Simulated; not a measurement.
**SnS2 (P-3m1): a many-body input that goes wrong, and its mend**

A first try at the G0W0 gap of SnS2 (P-3m1), what the program said, and an input that works.

Program: an electronic-structure code. Level of theory: G0W0 on PBE, plane waves, PAW. Results are calculated unless marked as measured.

## 1. Starting point

The structure is trigonal, space group P-3m1 (No. 164). Conventional cell: a = 3.646 Å, b = 3.646 Å, c = 5.893 Å, α = 90.00°, β = 90.00°, γ = 120.00°. Sn has 6 S at 2.58 Å nearest. S has 3 Sn at 2.58 Å nearest. Farther neighbours and most contacts between anions are not listed.

Coordinates:

```cif
data_structure
_symmetry_space_group_name_H-M 'P-3m1'
_symmetry_Int_Tables_number 164
_cell_length_a 3.6456
_cell_length_b 3.6456
_cell_length_c 5.8934
_cell_angle_alpha 90.000
_cell_angle_beta 90.000
_cell_angle_gamma 120.000
_cell_volume 67.83
loop_
_atom_site_label
_atom_site_type_symbol
_atom_site_symmetry_multiplicity
_atom_site_Wyckoff_symbol
_atom_site_fract_x
_atom_site_fract_y
_atom_site_fract_z
_atom_site_occupancy
Sn1 Sn 1 a 0.00000 0.00000 0.00000 1
S1 S 2 d 0.33333 0.66667 0.25224 1
```

Geometry: measured lattice cell, ions relaxed with PBE; the structure entry is the Materials Project's. The runs that relaxed it are not among those shown. The default PAW set here is soft_2. Its files were made with PBE.

## 2. First try

Contents of input.yaml:

```yaml
crystal:
  lattice:
    - [3.6456, 0.0, 0.0]
    - [-1.8228, 3.157182, 0.0]
    - [0.0, 0.0, 5.8934]
  atoms:
    - { symbol: Sn, position: [0.0, 0.0, 0.0] }
    - { symbol: S, position: [0.3333333333, 0.6666666667, 0.252241485] }
    - { symbol: S, position: [0.6666666667, 0.3333333333, 0.747758515] }
kpoints:
  mp_grid: { grid: [6, 6, 2] }
hamiltonian:
  xc: pbe
scf:
  occupations: { method: fixed }
gw:
  n_empty_bands: 71
  ecut_chi: 60
  qp_bands: [v2, c2]
  qp_kpoints: band_edges
  screening: { model: hybertsen_louie }
```

Launch:

```sh
> dft run input.yaml --threads 3 --pin off --max-ram 92160MiB --backend cpu --events-out ev --progress --plain --runs-dir out
```

Numbers of over 12 decimals in the logs are rounded to 6 here.

The program printed:

```text
Error: YAML parse error: error: line 21 column 23: unknown variant `hybertsen_louie`, expected one of godby_needs, contour_deformation
  --> <input>:21:23
   |
19 |   qp_bands: [v2, c2]
20 |   qp_kpoints: band_edges
21 |   screening: { model: hybertsen_louie }
   |                       ^ unknown variant `hybertsen_louie`, expected one of godby_needs, contour_deformation
```

Elapsed: 0.04 s, on 3 threads of AMD EPYC 7R13 (Zen 3), shared host; peak memory 0.027 GiB.

**Diagnosis.**

The program refused the input before any cycle.

The program's message: “Error: YAML parse error: error: line 21 column 23: unknown variant `hybertsen_louie`, expected one of godby_needs, contour_deformation”

The fault: unknown screening model. The program knows two models, a plasmon pole and contour deformation.

## 3. A better input

Now the one-shot GW correction: screening in the RPA, then the self-energy of the levels asked for.

Changes to input.yaml since step 2:

```diff
@@ -10,3 +10,3 @@
 kpoints:
-  mp_grid: { grid: [6, 6, 2] }
+  mp_grid: { grid: [6, 6, 4] }
 hamiltonian:
@@ -20,2 +20,2 @@
   qp_kpoints: band_edges
-  screening: { model: hybertsen_louie }
+  screening: { model: contour_deformation }
```

Launch:

```sh
> dft run input.yaml --threads 3 --pin off --max-ram 92160MiB --backend cuda --events-out ev --progress --plain --runs-dir out --devices 1 --max-vram 13GiB
```

The program printed:

```text
GPUs: using 1 of 1 available (devices: 1).
[...]
device memory: the entry about to start is reckoned to put 0.6 GiB on a device that reports 32.0 GiB free (of which the cap on the GPU budget leaves the run 13.0 GiB)
GPU FFT provider: cuFFT
GPU libraries: cuBLAS 13.8.2, cuFFT 12.4.0, cuSOLVER 12.3.4
Crystal: 3 atoms, lattice volume = 67.832 Å³
Basis set: ecut = 420 eV, 1315 PW (Γ)
Bands: 17, of which v1, the nominal top of the filled ones, is band 13 counted from 1 (12 counted from 0)
Symmetry: 12 space group operations
[...]
k-points: 24 of 144
[...]
GPU buffer pool allocated for 25000 grid points (all kernels)
GPU transforms: local potential and band sums: pruned to the plane-wave sphere, on 25×25×40
[...]
SCF iter   1: F=—  HF=-7829.408955 eV  |F-HF|=—  |Δ(HF+E_count)|=         —  Δρ=1.10e-3  dr2=6.12e-4  ethr=1.77e-3  ⟨swp⟩=5.0  Hψ=1925  notcnv=0  defer=43
[...]
0    12      6.2068   -18.2906     2.3018   -15.8787  0.7397     6.0965     6.0967  root
     0    13      6.5255   -18.4368     2.5172   -15.7734  0.7410     6.3789     6.3793  root
     0    14      8.4561   -11.7453    -3.1335   -15.5567  0.7854     9.1394     9.1340  root
     0    15     10.2356    -7.8060    -3.8583   -12.1892  0.7929    10.7649    10.7604  root
     1    12      6.2874   -18.3270     2.2630   -15.9604  0.7418     6.1835     6.1837  root
     1    13      6.2874   -18.3270     2.2630   -15.9604  0.7418     6.1835     6.1837  root
     1    14      9.1697   -12.2239    -3.1919   -16.1490  0.7741     9.9116     9.9029  root
     1    15     10.2753    -7.9555    -3.8707   -12.3630  0.7919    10.8170    10.8122  root
[...]
23    12      6.1881   -18.2315     2.4889   -15.5682  0.7373     6.0131     6.0137  root
    23    13      6.1881   -18.2315     2.4889   -15.5682  0.7373     6.0131     6.0137  root
    23    14      9.5320   -11.8486    -3.6133   -16.2970  0.7468    10.3905    10.3671  root
    23    15     11.8056    -7.6780    -4.0951   -12.3767  0.7892    12.4117    12.4092  root
[key lines of the parts left out:]
SCF converged after 7 iterations
Free energy (F): -7829.408598 eV
Fermi energy:    6.525450 eV
```

Wall time 21 s (1 × NVIDIA H100 80GB HBM3 (shared by 6 runs) with 3 threads); peak memory 1.1 GiB.

Numbers from this step:

```yaml
bands_summed: 84
rpa_eps_infinity_on_this_mesh_eigenvalues: 6.093, 8.748, 8.748
plane_waves_in_the_screening_matrix: 67
q_points_in_the_mesh: 144
g0w0_gap_on_the_mesh: 2.215 eV
k_of_the_valence_top: 0, 0, 0
k_of_the_conduction_bottom: 0, -0.5, 0.25
starting_gap_on_the_mesh: 1.453 eV
z_at_the_valence_top: 0.7410
z_at_the_conduction_bottom: 0.7771
least_direct_g0w0_gap_on_the_computed_points: 2.662 eV
```

The gap on the mesh goes from 1.45 eV to 2.21 eV, a correction of +0.76 eV. Between the two edge states, bare exchange in place of the xc potential would open the gap by 6.28 eV, and correlation takes back 5.52 eV.

## 4. Outcome

| Item | Value |
| --- | --- |
| first try | refused after 0.04 s |
| better run | G0W0 gap on the mesh 2.21 eV (6×6×4 mesh, 71 empty bands, screening to 60 eV) |

In words: The second run differs in: mesh and frequency model. Bands and cutoff are finite, so the gap is not at the basis limit. The miss can reach some tenths of an eV and take either sign; the mesh is an error of its own. The many-body steps are scalar-relativistic: spin-orbit coupling is not in them.

[Paths, hosts, dates, memory and timing lines, banners, echoed tables and standing remarks are left out of the program output.]

[Logs are printed without paths, hosts, clocks, repeated set-up lines and the standing remarks that a program may print on its own settings, such as how far it seeks lower states.]

[Runs of the session that timed out or met a known fault of the program may be left out.]

[Cells called generated may have been cut or substituted from an entry of the Crystallography Open Database or the Materials Project.]

[Hosts, paths, dates, database ids (printed as entryN), source tags and the programs' standing remarks are cut or masked in the printed files.]
